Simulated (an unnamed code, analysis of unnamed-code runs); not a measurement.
# Substitutional P in diamond: charge-transition level, PBE, part 2 of 2

Subject: substitutional P in diamond. Wanted: its charge-transition level, in one set-up (PBE, 64-site cell, PBE lattice, 520 eV, k: the single point 1/4 1/4 1/4 then 2x2x2 shifted 0.5 0.5 0.5). The model is a cell of 64 host atoms with 1 C taken out and 1 P put in. The level is the Fermi energy at which two charge states have equal formation energy, after a correction for the images of the charge. This set-up takes another basis size than the usual one.

unnamed code; PBE, 64-site cell, PBE lattice, 520 eV, k: the single point 1/4 1/4 1/4 then 2x2x2 shifted 0.5 0.5 0.5.

So far: The structure; Relaxation, charge +1.

### 3. Single point, charge +1

The relaxed structure is kept, and the final numbers are taken at the final level and k-points.

This step: plane-wave PAW DFT, PBE; single point of a defect supercell.

point0/input.yaml

```yaml
crystal:
  lattice:
    - [7.14330841, 0.0, 0.0]
    - [0.0, 7.14330841, 0.0]
    - [0.0, 0.0, 7.14330841]
  atoms:
    - { symbol: C, position: [-0.001629945, -0.002287383, 0.250572404] }
    - { symbol: C, position: [-0.001626104, 0.249381495, -0.001095333] }
[... 1 atom line left out ...]
    - { symbol: C, position: [0.23768109, 0.237020279, 0.238218319] }
    - { symbol: C, position: [0.121432662, 0.12077277, 0.375527185] }
    - { symbol: C, position: [0.121431571, 0.374335906, 0.121966052] }
    - { symbol: C, position: [0.374996126, 0.120777435, 0.121969116] }
    - { symbol: P, position: [0.375252913, 0.374613773, 0.375785934] }
[... 12 atom lines left out ...]
    - { symbol: C, position: [0.121566935, 0.628858066, 0.376461606] }
[... 1 atom line left out ...]
    - { symbol: C, position: [0.375931329, 0.628861004, 0.122100549] }
[... 3 atom lines left out ...]
    - { symbol: C, position: [0.238234523, 0.511990238, 0.513187191] }
[... 10 atom lines left out ...]
    - { symbol: C, position: [0.629519029, 0.375271211, 0.122101806] }
[... 3 atom lines left out ...]
    - { symbol: C, position: [0.512645493, 0.237577336, 0.513177782] }
[... 6 atom lines left out ...]
    - { symbol: C, position: [0.512655227, 0.511989552, 0.238764407] }
[... 3 atom lines left out ...]
    - { symbol: C, position: [0.629536068, 0.628876908, 0.375986031] }
[... 10 atom lines left out ...]
    - { symbol: C, position: [0.875546044, 0.874887808, 0.876078202] }
  host:
    repeats: [2, 2, 2]
    atoms:
      - { symbol: C, position: [0.0, 0.0, 0.5] }
      - { symbol: C, position: [0.0, 0.5, 0.0] }
      # ... 6 more atoms of the perfect host
total_charge: 1
basis:
  ecutwfc: 520
  xc_grid: 2
hamiltonian:
  xc: pbe
kpoints:
  mp_grid: { grid: [2, 2, 2], shift: [0.5, 0.5, 0.5] }
scf:
  occupations: { method: fermi_dirac, width: 0.01 }
  max_iter: 120
output:
  forces: true
  charged_corrections:
    epsilon: 5.85
    static_epsilon: 5.85
    defect_position: [0.375, 0.375, 0.375]
  eigenvalues: true
checkpoint:
  read: "../relax0.run"
  write: "../point0.run"
  compress: false
  write_wavefunctions: true
  write_every: 100000
```

Launch:

```console
$ dft run input.yaml --threads 2 --pin off --max-ram 3768MiB --backend cpu --events-out ev --progress --plain --runs-dir out
```

Numbers of over 12 decimals in the logs are rounded to 6 here.

What it wrote:

```text
[...]
Warning: the atoms were moved onto the symmetric positions of the space group found under crystal.symmetry.tolerance 1.0e-5 (fractional; [...]
Warning: at least one further symmetry operation maps every atom of the structure, as the run holds it, onto an atom to within 2.58e-5 (fractional), and is not used: no operation is sought that the atoms, as the run holds them, miss by more than 2.00e-5, [...]
Warning: checkpoint.read: the run can stay near the saved state's solution: 36 site(s) moved relative to the saved geometry (max |Δs| = 2.771e-6 fractional); [...]
[...]
Crystal: 64 atoms, lattice volume = 364.501 Å³
Basis set: ecut = 520 eV, 9795 PW (Γ), exchange–correlation on 108×108×108 points (8 copies of the dense FFT grid, shifted against one another)
Bands: 192, of which v1, the nominal top of the filled ones, is band 128 counted from 1 (127 counted from 0)
Symmetry: 2 space group operations
[...]
[... 1 atom left out ...]
  atom   4  C      0.12130897     0.12320450     0.12130897
  [... 1 atom left out ...]
  atom   6  C     -0.06495477    -0.03607163    -0.06495477
  atom   7  C     -0.03577146    -0.06541182    -0.06553236
  atom   8  P     -0.03463757    -0.03989406    -0.03463757
  [... 12 atoms left out ...]
  atom  21  C     -0.04599520    -0.06356928    -0.07067690
  [... 1 atom left out ...]
  atom  23  C     -0.07067690    -0.06356928    -0.04599520
  [... 3 atoms left out ...]
  atom  27  C     -0.00293211     0.05531880     0.05299384
  [... 10 atoms left out ...]
  atom  38  C     -0.06338046    -0.07078778    -0.04636947
  [... 3 atoms left out ...]
  atom  42  C      0.05359516    -0.00096916     0.05359516
  [... 6 atoms left out ...]
  atom  49  C      0.05299384     0.05531880    -0.00293211
  [... 15 atoms left out ...]
  max |Σ_I F_I| component: 1.73e-5 eV/Å
--- Charged-cell corrections in eV (Makov–Payne, q = +1.000 e, ε = 5.850) ---
[...]
E_corr1          = +0.488845  (monopole, q²α_M/2εL)
[...]
--- Band table (eV) ---
[...]
[... further k-points left out ...]
[key lines of the parts left out:]
SCF converged after 6 iterations
Free energy (F): -16567.671423 eV
Fermi energy:    15.439128 eV
```

Elapsed: 8 s, on 2 threads of AMD EPYC 9R45, shared host; peak memory 1.3 GiB.

Numbers from this step:

```
free energy : -16567.6714 eV
```

The series, run alike:

| run | outcome | energy less the first (eV) | moment (μB) | time |
| --- | --- | --- | --- | --- |
| single point, charge +1 | converged | 0.0000 | 0.00 | 8 s |
| single point, charge 0 | converged | 17.9189 | 1.00 | 18 s |

### 4. Charge-transition levels

A charged cell feels its images and has its own zero of potential; this step corrects both and places the level between the host's band edges.

This step: place-levels on PBE runs: charge-transition levels with image-charge correction and potential alignment at the atomic sites.

levels.yaml

```yaml
host:
  run: host.point.run
states: [point0.run, point1.run]
geometry_from:
  point0.run: relax0.run
  point1.run: relax1.run
  host.point.run: host.relax.run
```

Launch:

```console
$ dft place-levels levels.yaml -- --threads 2 --pin off --max-ram 3768MiB
```

What it wrote:

```text
(+1/0) 3.905 eV above the valence edge, 0.176 eV under the conduction edge
  edges by pbe, gap 4.081 eV; the host is sampled to repeats of 20.20 Å
  the defect's cells are sampled to repeats of 20.20 Å, like sampling
  charge +1: -16566.9446 eV with its correction of +0.727 eV, at epsilon 5.85, aligned at sites: +0.2380 eV, mean over 35 atomic sites at or beyond 3.57 Å from the host's site at [0.3751, 0.3751, 0.3751] by the defect at [0.3750, 0.3750, 0.3750], with [...]
  charge 0: +0.000 eV for its dipole among its images, +0.000 omitted
  of states[0] (point0.run): how wide its charge is, is not read beside other atoms or cores, and a band state would take no correction. [...]
```

The job ended after 0.11 s (2 threads).

Numbers from this step:

* gap: 4.081 eV

### 5. Outcome

- static dielectric constant used: 5.8
- band gap of the host: 4.08 eV
- (plus 1/0) level below the conduction-band bottom: 0.18 eV
- time of the whole chain: 90 s on 2 threads

What this shows: (+1/0) level below the conduction-band bottom: computed 0.18 eV, measured 0.6 eV and 0.62 eV; 0.42 eV shallower than the nearest measurement. The level is counted in a gap of 4.08 eV, and the correction is screened by a dielectric constant of 5.8 from a linear-response run on the host (PBE). The bound state has a long tail, so in cells of 64 to 216 sites the impurity band still disperses by tenths of an eV and the level moves with cell and k-points. Levels hang on the band edges, which semilocal functionals place too close together. Limits: the periodic copies of the defect are only 7.1 Å apart.

[Logs are printed without paths, hosts, clocks, repeated set-up lines and the standing remarks that a program may print on its own settings, such as how far it seeks lower states.]

[Hosts, paths, dates, database ids (printed as entryN), source tags and the programs' standing remarks are cut or masked in the printed files.]

[For some hosts the program warned that the k-mesh of the response run may be too coarse for force constants and the static dielectric constant; such warnings are not shown here.]
